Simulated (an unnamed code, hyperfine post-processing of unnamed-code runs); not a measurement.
## TiBr2: paramagnetic NMR shifts

Aim: the shifts that the unpaired electrons of Ti give to the NMR lines of 81Br in TiBr2 at 340 K.

Main program and level: unnamed code; DFT, PBEsol+U, plane-wave PAW, default files (PAW set soft_2), collinear spin, scalar-relativistic.

## (1) The structure

Symmetry: P-3m1, No. 164, trigonal system. The conventional cell has a = 3.629 Å, b = 3.629 Å, c = 6.492 Å, α = 90.00°, β = 90.00°, γ = 120.00°. Br has 3 Ti at 2.66 Å nearest. Ti has 6 Br at 2.66 Å nearest. Farther neighbours and most contacts between anions are not listed.

The cell is an entry of the Crystallography Open Database; it need not be the form that is stable at ambient conditions. The run's cell holds 6 atoms, a multiple of the primitive cell, so that one ion can be reversed against another. The atoms were relaxed beforehand at this level of theory at fixed cell, with all moments parallel.

## (2) All moments parallel

With all Ti moments parallel, the spin density at each nucleus is that of the fully magnetised paramagnet. A Hubbard U holds the open shell closer to the ion than the plain functional does, which changes how much spin reaches the ligands.

input.yaml reads:

```yaml
crystal:
  lattice:
    - [3.629, 0.0, 0.0]
    - [-3.629, 6.28561238, 0.0]
    - [0.0, 0.0, 6.492]
  atoms:
    - { symbol: Br, position: [0.6666647124, 0.1666647124, 0.7484622898] }
    - { symbol: Br, position: [0.6666647124, 0.6666647124, 0.7484622898] }
    - { symbol: Br, position: [0.3333352876, 0.3333352876, 0.2515377102] }
    - { symbol: Br, position: [0.3333352876, 0.8333352876, 0.2515377102] }
    - { symbol: Ti, position: [0.0, 0.0, 0.0], spin: 2.0 }
    - { symbol: Ti, position: [0.0, 0.5, 0.0], spin: 2.0 }
magnetization:
  spin_polarized: true
kpoints:
  mp_grid: { grid: [7, 7, 4] }
scf:
  lower_state_search: "off"
  occupations: { method: fermi_dirac, width: 0.02 }
hamiltonian:
  xc: pbesol
  hubbard: [{ species: Ti, l: d, u_eff: 3 }]
output:
  efg:
    contact_densities: true
    quadrupole_moments_barn: { Br: 0.2579, Ti: 0.302 }
  forces: false
  write_density: true
  write_potential: true
  elf: true
  volumetric_format: npy
```

Command:

```sh
> dft run input.yaml --threads 4 --pin off --max-ram 8192MiB --backend cpu --events-out ev --progress --plain --runs-dir out
```

Numbers of over 12 decimals in the logs are rounded to 6 here.

Output:

```text
[a pick of lines, long numbers rounded; other set-up, energy and force rows are left out]
Functional definition: PBEsol
Crystal: 6 atoms, lattice volume = 148.086 Å³
Basis set: ecut = 420 eV, 2897 PW (Γ)
Symmetry: 8 space group operations
Magnetic group: BNS 164.85 (UNI 1315), of the structure as read, at distance tolerance 5.3e-5 Å
k-points: 60 of 196
Functional: x = pbesol(κ = 0.804, μ = 0.123457), c = pbesol(β = 0.046)
SCF iter   1: F=—  HF=-15905.797695 eV  |F-HF|=—  |Δ(HF+E_count)|=         —  Δρ=1.15e-1 (↑1.15e-1 ↓6.09e-2)  dr2=1.11e2  dr2_m=1.27e0  M=4.567 μB ∫|m|=7.037 μB  β_m=1.00  ethr=3.10e-3  ⟨swp⟩=8.5  Hψ=19995  notcnv=0
preconditioner: auto → Kerker (q_TF=auto, 2.292 Å⁻¹)  [metal: Δε(μ)=0.001 eV  Ē_g=6.462 eV  σ=0.020 eV  W_gap=0.01  n_scr=38 (ndim 8)  ℏωp=18.3 eV  f_vac=0.011  D(μ)=6.87/eV (n_scr^D=66)]
SCF iter   2: F=—  HF=-15896.872637 eV  |F-HF|=—  |Δ(HF+E_count)|=    8.93e0  Δρ=3.08e-2 (↑3.08e-2 ↓2.83e-2)  dr2=8.71e0  dr2_m=7.58e-1  M=4.000 μB ∫|m|=4.861 μB  β_m=0.30  ethr=3.10e-3  ⟨swp⟩=3.5  Hψ=9953  notcnv=0  defer=291
SCF iter   3: F=—  HF=-15896.457824 eV  |F-HF|=—  |Δ(HF+E_count)|=   4.15e-1  Δρ=2.63e-2 (↑2.63e-2 ↓2.01e-2)  dr2=4.75e0  dr2_m=5.03e-1  M=4.000 μB ∫|m|=4.655 μB  β_m=0.30  ethr=3.10e-3  ⟨swp⟩=2.6  Hψ=5689  notcnv=0  defer=291
SCF iter   4: F=—  HF=-15895.732186 eV  |F-HF|=—  |Δ(HF+E_count)|=   7.26e-1  Δρ=1.83e-2 (↑1.83e-2 ↓1.54e-2)  dr2=4.01e-1  dr2_m=3.24e-1  M=4.000 μB ∫|m|=4.408 μB  β_m=0.30  ethr=3.10e-3  ⟨swp⟩=3.8  Hψ=8424  notcnv=0  defer=294
SCF iter   5: F=—  HF=-15895.869806 eV  |F-HF|=—  |Δ(HF+E_count)|=   1.38e-1  Δρ=1.34e-2 (↑1.34e-2 ↓1.11e-2)  dr2=1.93e-1  dr2_m=1.82e-1  M=4.000 μB ∫|m|=4.373 μB  β_m=0.30  ethr=7.72e-4  ⟨swp⟩=2.4  Hψ=5990  notcnv=0  defer=303
SCF iter   6: F=—  HF=-15896.005195 eV  |F-HF|=—  |Δ(HF+E_count)|=   1.35e-1  Δρ=1.06e-2 (↑1.06e-2 ↓8.80e-3)  dr2=6.07e-2  dr2_m=1.08e-1  M=4.000 μB ∫|m|=4.359 μB  β_m=1.00  ethr=3.71e-4  ⟨swp⟩=2.8  Hψ=6392  notcnv=0  defer=304
SCF iter   7: F=—  HF=-15896.221782 eV  |F-HF|=—  |Δ(HF+E_count)|=   2.17e-1  Δρ=6.60e-3 (↑6.60e-3 ↓1.52e-3)  dr2=3.55e-2  dr2_m=1.28e-2  M=4.000 μB ∫|m|=4.300 μB  β_m=0.30  ethr=1.17e-4  ⟨swp⟩=4.0  Hψ=8457  notcnv=0  defer=324
SCF iter   8: F=—  HF=-15896.414291 eV  |F-HF|=—  |Δ(HF+E_count)|=   1.93e-1  Δρ=5.36e-3 (↑5.36e-3 ↓1.84e-3)  dr2=1.31e-2  dr2_m=1.60e-2  M=4.000 μB ∫|m|=4.265 μB  β_m=0.30  ethr=6.84e-5  ⟨swp⟩=3.7  Hψ=8042  notcnv=0  defer=315
SCF iter   9: F=—  HF=-15896.578169 eV  |F-HF|=—  |Δ(HF+E_count)|=   1.64e-1  Δρ=5.27e-3 (↑5.27e-3 ↓1.36e-3)  dr2=1.34e-2  dr2_m=1.37e-2  M=4.000 μB ∫|m|=4.242 μB  β_m=0.47  ethr=2.52e-5  ⟨swp⟩=2.9  Hψ=5311  notcnv=0  defer=296
SCF iter  10: F=—  HF=-15896.842744 eV  |F-HF|=—  |Δ(HF+E_count)|=   2.65e-1  Δρ=1.44e-3 (↑1.44e-3 ↓3.96e-4)  dr2=3.57e-3  dr2_m=5.82e-4  M=4.000 μB ∫|m|=4.166 μB  β_m=0.57  ethr=2.52e-5  ⟨swp⟩=4.2  Hψ=8716  notcnv=0  defer=310
[...]
SCF iter  12: F=—  HF=-15896.847239 eV  |F-HF|=—  |Δ(HF+E_count)|=   1.86e-3  Δρ=4.91e-4 (↑4.91e-4 ↓1.06e-4)  dr2=4.30e-4  dr2_m=7.10e-5  M=4.000 μB ∫|m|=4.148 μB  β_m=0.85  ethr=2.66e-6  ⟨swp⟩=2.6  Hψ=7140  notcnv=0  defer=348
SCF iter  13: F=—  HF=-15896.847846 eV  |F-HF|=—  |Δ(HF+E_count)|=   6.07e-4  Δρ=1.52e-4 (↑1.52e-4 ↓4.43e-5)  dr2=3.36e-5  dr2_m=7.68e-6  M=4.000 μB ∫|m|=4.145 μB  β_m=0.92  ethr=8.27e-7  ⟨swp⟩=2.4  Hψ=7455  notcnv=0  defer=349
SCF iter  14: F=—  HF=-15896.847905 eV  |F-HF|=—  |Δ(HF+E_count)|=   5.84e-5  Δρ=5.21e-5 (↑5.21e-5 ↓1.83e-5)  dr2=4.52e-6  dr2_m=8.52e-7  M=4.000 μB ∫|m|=4.145 μB  β_m=0.96  ethr=6.47e-8  ⟨swp⟩=2.3  Hψ=7206  notcnv=0  defer=347
SCF iter  15: F=—  HF=-15896.847915 eV  |F-HF|=—  |Δ(HF+E_count)|=   9.95e-6  Δρ=3.00e-5 (↑3.00e-5 ↓5.40e-6)  dr2=1.15e-6  dr2_m=2.93e-7  M=4.000 μB ∫|m|=4.145 μB  β_m=0.98  ethr=8.70e-9  ⟨swp⟩=2.0  Hψ=6137  notcnv=0  defer=347
SCF iter  16: F=—  HF=-15896.847923 eV  |F-HF|=—  |Δ(HF+E_count)|=   8.01e-6  Δρ=2.15e-5 (↑2.15e-5 ↓5.22e-6)  dr2=5.80e-7  dr2_m=1.46e-7  M=4.000 μB ∫|m|=4.145 μB  β_m=0.99  ethr=2.22e-9  ⟨swp⟩=2.4  Hψ=7033  notcnv=0  defer=347
SCF iter  17: F=—  HF=-15896.847926 eV  |F-HF|=—  |Δ(HF+E_count)|=   3.94e-6  Δρ=1.49e-5 (↑1.49e-5 ↓3.27e-6)  dr2=2.64e-7  dr2_m=6.84e-8  M=4.000 μB ∫|m|=4.145 μB  β_m=1.00  ethr=1.12e-9  ⟨swp⟩=2.4  Hψ=7086  notcnv=0  defer=347
SCF iter  18: F=—  HF=-15896.847930 eV  |F-HF|=—  |Δ(HF+E_count)|=   3.50e-6  Δρ=4.51e-6 (↑4.51e-6 ↓2.13e-6)  dr2=1.21e-7  dr2_m=4.89e-9  M=4.000 μB ∫|m|=4.145 μB  β_m=1.00  ethr=5.08e-10  ⟨swp⟩=3.4  Hψ=9042  notcnv=0  defer=347
iter 19 met the thresholds in force, and the SCF goes on: an eigenvalue changes by 0.26 meV, over its tolerance of 0.07 meV (output.eigenvalues, Limitations)
SCF iter  19: F=-15896.847930 eV  HF=-15896.847930 eV  |F-HF|=3.00e-9  |Δ(HF+E_count)|=   2.03e-7  Δρ=1.73e-6 (↑1.73e-6 ↓1.03e-6)  dr2=2.41e-8  dr2_m=7.48e-10  M=4.000 μB ∫|m|=4.145 μB  β_m=1.00  ethr=1.92e-10  ⟨swp⟩=9.7  Hψ=16279  notcnv=0
SCF iter  20: F=-15896.847930 eV  HF=-15896.847930 eV  |F-HF|=1.13e-9  |Δ(HF+E_count)|=   2.88e-8  Δρ=5.33e-7 (↑5.33e-7 ↓3.92e-7)  dr2=1.81e-9  dr2_m=5.71e-11  M=4.000 μB ∫|m|=4.145 μB  ethr=4.64e-11  ⟨swp⟩=1.1  Hψ=11356  notcnv=0
SCF 1 converged in 20 iterations: F = -15896.847930 eV  dr2 = 1.81e-9
SCF converged after 20 iterations
an eigenvalue changed by more than its tolerance at an iteration that met the thresholds in force, so the SCF went on 1 time: the last check found none over its tolerance
Magnetization: 4.0000 μB (28.0000 up, 24.0000 down)
Absolute magnetization: 4.1420 μB (∫|ρ↑−ρ↓|, with the PAW one-centre terms)
Per-site moments (μB) at R_I (Å): [(-0.0047587, 1.095767), (-0.0047587, 1.095767), (-0.0047587, 1.095767), (-0.0047587, 1.095767), (1.580635, 1.095767), (1.580635, 1.095767)]
Free energy (F): -15896.847930 eV
Fermi energy:    7.701590 eV
--- PAW observables at the nuclei: V_zz in 10²¹ V/m², potentials from the cell's mean, atoms counted from 1 ---
  atom   1  Br V_zz =    +5.878221   η = 0.0011   by run symmetry: allowed   C_q = +36.6566 MHz
            electrostatic potential = -4908.174288 V   contact ρ = 292712.227793 e/Å³   contact ρ_s (e/Å³): all electrons -0.017833, valence -0.007013
  atom   2  Br V_zz =    +5.878221   η = 0.0011   by run symmetry: allowed   C_q = +36.6566 MHz
            electrostatic potential = -4908.174288 V   contact ρ = 292712.227793 e/Å³   contact ρ_s (e/Å³): all electrons -0.017833, valence -0.007013
  atom   3  Br V_zz =    +5.878221   η = 0.0011   by run symmetry: allowed   C_q = +36.6566 MHz
            electrostatic potential = -4908.174288 V   contact ρ = 292712.227793 e/Å³   contact ρ_s (e/Å³): all electrons -0.017833, valence -0.007013
  atom   4  Br V_zz =    +5.878221   η = 0.0011   by run symmetry: allowed   C_q = +36.6566 MHz
            electrostatic potential = -4908.174288 V   contact ρ = 292712.227793 e/Å³   contact ρ_s (e/Å³): all electrons -0.017833, valence -0.007013
  atom   5  Ti V_zz =    +5.535027   η = 0.0002   by run symmetry: allowed   C_q = +40.4186 MHz
            electrostatic potential = -2526.149104 V   contact ρ = 56628.414087 e/Å³   contact ρ_s (e/Å³): all electrons -1.220174, valence +1.806524
  atom   6  Ti V_zz =    +5.535027   η = 0.0002   by run symmetry: allowed   C_q = +40.4186 MHz
            electrostatic potential = -2526.149104 V   contact ρ = 56628.414087 e/Å³   contact ρ_s (e/Å³): all electrons -1.220174, valence +1.806524
--- Band table (eV; the first three rows and the last of 120) ---
  k-point 0 ↑: bands = ["-49.9819", "-49.9772", "-26.5997", "-26.5847", "-26.3573", "-26.3029", "-26.2867", "-26.2867", "-9.4085", "-8.7657", "-8.5453", "-8.4846", "0.7464", "0.8775", "1.7762", "2.7820", "3.0573", "3.4545", "3.7347", "3.8056", "3.8056", "4.3268", "4.8805", "4.8805", "5.6987", "5.8633", "5.8633", "6.9915", "8.3839", "9.3266", "9.7985", "9.8988", "9.8988", "10.2108"]
  k-point 1 ↑: bands = ["-49.9819", "-49.9771", "-26.5997", "-26.5847", "-26.3573", "-26.3029", "-26.2867", "-26.2867", "-9.3417", "-8.8494", "-8.5436", "-8.4841", "0.7219", "1.2029", "1.5637", "2.9048", "3.3217", "3.3653", "3.6572", "3.8347", "3.8347", "3.8443", "4.8332", "4.8332", "5.6541", "5.8602", "5.8602", "6.9776", "8.5586", "9.3428", "9.9563", "9.9563", "10.1263", "10.4234"]
  k-point 2 ↑: bands = ["-49.9818", "-49.9771", "-26.5997", "-26.5847", "-26.3573", "-26.3029", "-26.2867", "-26.2867", "-9.2392", "-8.9689", "-8.5419", "-8.4835", "0.7068", "1.3859", "1.7674", "2.8188", "3.0626", "3.3056", "3.5121", "3.8664", "3.8664", "3.9249", "4.7835", "4.7835", "5.6044", "5.8572", "5.8572", "6.9631", "8.6392", "9.3576", "10.0148", "10.0148", "10.0470", "10.5899"]
  k-point 59 ↓: bands = ["-48.4550", "-48.4537", "-25.4520", "-25.4484", "-24.6254", "-24.6220", "-24.6047", "-24.5878", "-8.6066", "-8.5604", "-8.4467", "-8.4443", "1.7440", "1.7872", "1.9400", "1.9522", "2.5510", "2.7893", "3.1901", "3.4281", "3.4439", "3.4850", "3.5042", "3.5619", "9.8946", "10.1267", "10.1284", "10.4292", "10.6993", "10.9384", "11.1235", "11.2560", "11.3926", "11.6180"]
Occupation matrices written to <dir>
```

Run time: 20 s. Hardware: 4 threads of Intel Xeon Platinum 8488C (Sapphire Rapids), shared host; peak memory 0.89 GiB.

The cell holds 4.00 μB on 2 Ti, so S = 1.00. The contact field is B = (2μ₀/3) μB ρ_s, 7.769 T for 1 e/Å³, and A_iso = γB/(2πS) sums over all ions. The valence part leaves out the polarisation of the shells that the files keep in the core (H has none; for Li and Na most or all inner electrons count as valence):

```tsv
site	atom	atoms in cell	links to Ti	field (T)	valence part (T)	A_iso (MHz)
Br	1	4	bonded to 3 Ti at 2.66 Å	-0.139	-0.0545	-1.60
```

Spin density in the bc plane at fractional x = 0.000, with atoms of Ti within 0.2 Å of it.

Ten even steps from '0' (0.0 e/Å³) to '9' (1.3 e/Å³), each cell a mean:
```
64100000256410000025
01000000100100000010
00000000000000000000
00000000000000000000
00000000000000000000
00000000000000000000
00000000000000000000
00000000000000000000
00000000000000000000
00000000000000000000
00000000000000000000
00000000000000000000
00000000000000000000
00000000000000000000
00000000000000000000
22100000122210000013
96100000389610000038
```
Columns run along b (7.3 Å), rows up along c (6.5 Å). Atoms in or near the plane, at fractional coordinates: Ti at (0.00, 0.00), Ti at (0.50, 0.00).

## (3) Reversing single moments

Above the ordering point the moments are not free: their couplings set the Weiss constant, which scales every shift. Reversing one ion measures these couplings, and shows at once how much of each shift that ion sends.

input.yaml, the sections that differ from step 2:

```yaml
crystal:
  lattice:
    - [3.629, 0.0, 0.0]
    - [-3.629, 6.28561238, 0.0]
    - [0.0, 0.0, 6.492]
  atoms:
    - { symbol: Br, position: [0.6666647124, 0.1666647124, 0.7484622898] }
    - { symbol: Br, position: [0.6666647124, 0.6666647124, 0.7484622898] }
    - { symbol: Br, position: [0.3333352876, 0.3333352876, 0.2515377102] }
    - { symbol: Br, position: [0.3333352876, 0.8333352876, 0.2515377102] }
    - { symbol: Ti, position: [0.0, 0.0, 0.0], spin: -1.6 }
    - { symbol: Ti, position: [0.0, 0.5, 0.0], spin: 1.6 }
output:
  efg:
    contact_densities: true
    quadrupole_moments_barn: { Br: 0.2579, Ti: 0.302 }
  forces: false
# magnetization, kpoints, scf, hamiltonian: as in step 2
```

Output:

```text
[a pick of lines, long numbers rounded; other set-up, energy and force rows are left out]
[...]
atom   1  Br V_zz =    +5.893250   η = 0.1542   by run symmetry: allowed   C_q = +36.7503 MHz
[...]
atom   2  Br V_zz =    +5.893250   η = 0.1542   by run symmetry: allowed   C_q = +36.7503 MHz
[...]
atom   3  Br V_zz =    +5.893250   η = 0.1542   by run symmetry: allowed   C_q = +36.7503 MHz
[...]
atom   4  Br V_zz =    +5.893250   η = 0.1542   by run symmetry: allowed   C_q = +36.7503 MHz
[...]
atom   5  Ti V_zz =    +5.102164   η = 0.7041   by run symmetry: allowed   C_q = +37.2577 MHz
[...]
atom   6  Ti V_zz =    +5.102164   η = 0.7041   by run symmetry: allowed   C_q = +37.2577 MHz
[...]
Occupation matrices written to <dir>
```

Elapsed: 9.6 s, on 4 threads; peak memory 0.87 GiB; 35 s of CPU time.

The parallel state has -15896.8479 eV at zero smearing. Each flip reverses one ion with all its periodic images. It gives an energy and, by half the change of the contact field, the share of that set of ions in each shift at 340 K (ppm; atoms of one site can get unlike shares):

```tsv
atom reversed	energy (eV)	change (meV)	Br
Ti5	-15896.9636	-115.7	-470 / 105
```

In mean-field theory Θ = ΔE (S + 1) / (6 S k_B): Θ = -447 K. Couplings between an ion and its own images are missing, and in this cell images lie no farther than 1.2 times the shortest distance between magnetic ions, so couplings that may matter are lost and this Θ is not relied on. Θ = 0 is used for the shifts.

## (4) Other levels of theory

Spin transfer to the ligands hangs on how far the functional delocalises the open shell, so other levels show how much the fields depend on it.

Contact fields (T) with all moments parallel; times on 4 threads of Intel Xeon Platinum 8488C (Sapphire Rapids), shared host. HSE06 ran on a 5×5×3 mesh, against 7×7×4 for the first row. r2SCANh ran on a 5×5×3 mesh, against 7×7×4 for the first row. Each level takes the cutoff that its files ask for.

```tsv
level	moment (μB)	time	Br
PBEsol +U Ti 3 eV	4.00	20 s	-0.139
PBEsol, all-electron datasets (gap closed)	3.28	19 s	0.475
PBEsol (gap closed)	3.27	14 s	0.484
HSE06	4.00	3.6 min	0.115
r2SCANh	4.00	5.5 min	1.23
```

## (5) Scaling to the paramagnet

The shift is δ = B · g μB (S + 1) / (3 k_B (T − Θ)) with g = 2; at 340 K and Θ = 0 K one tesla gives 2634 ppm. The anisotropy is a sum over point dipoles on the Ti ions, scaled alike; on atoms bound to Ti, spin in their own p shell adds an anisotropy that this leaves out.

```tsv
site	nucleus	δ_iso (ppm)	with the calculated Θ	reduced anisotropy (ppm)	asymmetry
Br	81Br	-365	-158	74	0.00
```

The reduced anisotropy is δ_zz − δ_iso, with zz the principal value farthest from δ_iso. The Weiss constant adds its own doubt: exchange couplings from semilocal functionals with a U can miss even their sign, and a Θ lower by 100 K would lower every shift by 23 %.

## (6) A run that failed

One trial run was spoilt on purpose (atoms that overlap).

input.yaml, as its differences from that of step 3:

```diff
@@ -9,5 +9,5 @@
     - { symbol: Br, position: [0.3333352876, 0.3333352876, 0.2515377102] }
-    - { symbol: Br, position: [0.3333352876, 0.8333352876, 0.2515377102] }
-    - { symbol: Ti, position: [0.0, 0.0, 0.0], spin: -1.6 }
-    - { symbol: Ti, position: [0.0, 0.5, 0.0], spin: 1.6 }
+    - { symbol: Br, position: [0.0, 0.5, 0.0] }
+    - { symbol: Ti, position: [0.0, 0.0, 0.0], spin: 2.0 }
+    - { symbol: Ti, position: [0.0, 0.5, 0.0], spin: 2.0 }
 magnetization:
@@ -19,2 +19,3 @@
   occupations: { method: fermi_dirac, width: 0.02 }
+  max_iter: 100
 hamiltonian:
@@ -26,2 +27,2 @@
     quadrupole_moments_barn: { Br: 0.2579, Ti: 0.302 }
-  forces: false
+  forces: true
```

Output:

```text
Error: atoms 3 (Br) and 5 (Ti) coincide: fractional positions [0.0, 0.5, 0.0] and [0.0, 0.5, 0.0] are 0.00e0 Å apart, within the symmetry tolerance 1e-5 (fractional) on every axis — remove the duplicate or separate the sites (indices count the expanded atom list at the failing check: the typed cell's during the `space_group:` round-trip, otherwise the final one with `supercell:` and `defects:` applied)
```

It took 0.03 s on 4 threads; peak memory 0.043 GiB.

The program refused it. It gives no fields.

## (7) Outcome

```yaml
spin_of_ti: 1.00
weiss_constant_mean_field_rough_not_used: -447 K
81br_contact_shift_at_340_k_theta_0_k: -365 ppm
```

What this shows: At 340 K the Ti moments shift 81Br on Br by -365 ppm, scaled with a pure Curie law. No measured Weiss constant is at hand, and the one from single flips is too rough to scale with, so the shifts are given for a pure Curie law; the couplings found are strong, so their size is uncertain by a factor of two or more. The flip reverses only 4 of the 6 nearest couplings; if all are alike and farther ones are small, Θ would be near -671 K, and at 340 K every shift would be 0.34 times the value at Θ = 0. The calculated Θ of -447 K would multiply them by 0.43. Over the levels shown that keep the moment and carry no mark, the field at Br runs from -0.139 T (PBEsol +U Ti 3 eV) to 1.23 T (r2SCANh); among the sites in the table it changes sign at Br. On Br the levels differ even in sign, so neither size nor sign of that shift is settled. Some levels end with another total moment, so their fields belong to another state. 1 further run of this session (trial settings, or flips that did not finish) is not shown. All this holds only well above the ordering temperature and the strongest exchange, neither of which is computed. The orbital (chemical) shift and the pseudocontact shift from g anisotropy are not included. The moment is taken as spin only; Ti in this state can carry an orbital part, which tends to lower the real effective moment. Couplings this strong may order the moments above this temperature, where no paramagnetic shift is seen. The dipole sum is for a spherical crystallite; bulk susceptibility, which broadens real lines, and quadrupolar couplings are left out.

[Logs are printed without paths, hosts, clocks, repeated set-up lines and the standing remarks that a program may print on its own settings, such as how far it seeks lower states.]

[Hosts, paths, dates, database ids (printed as entryN), source tags and the programs' standing remarks are cut or masked in the printed files.]
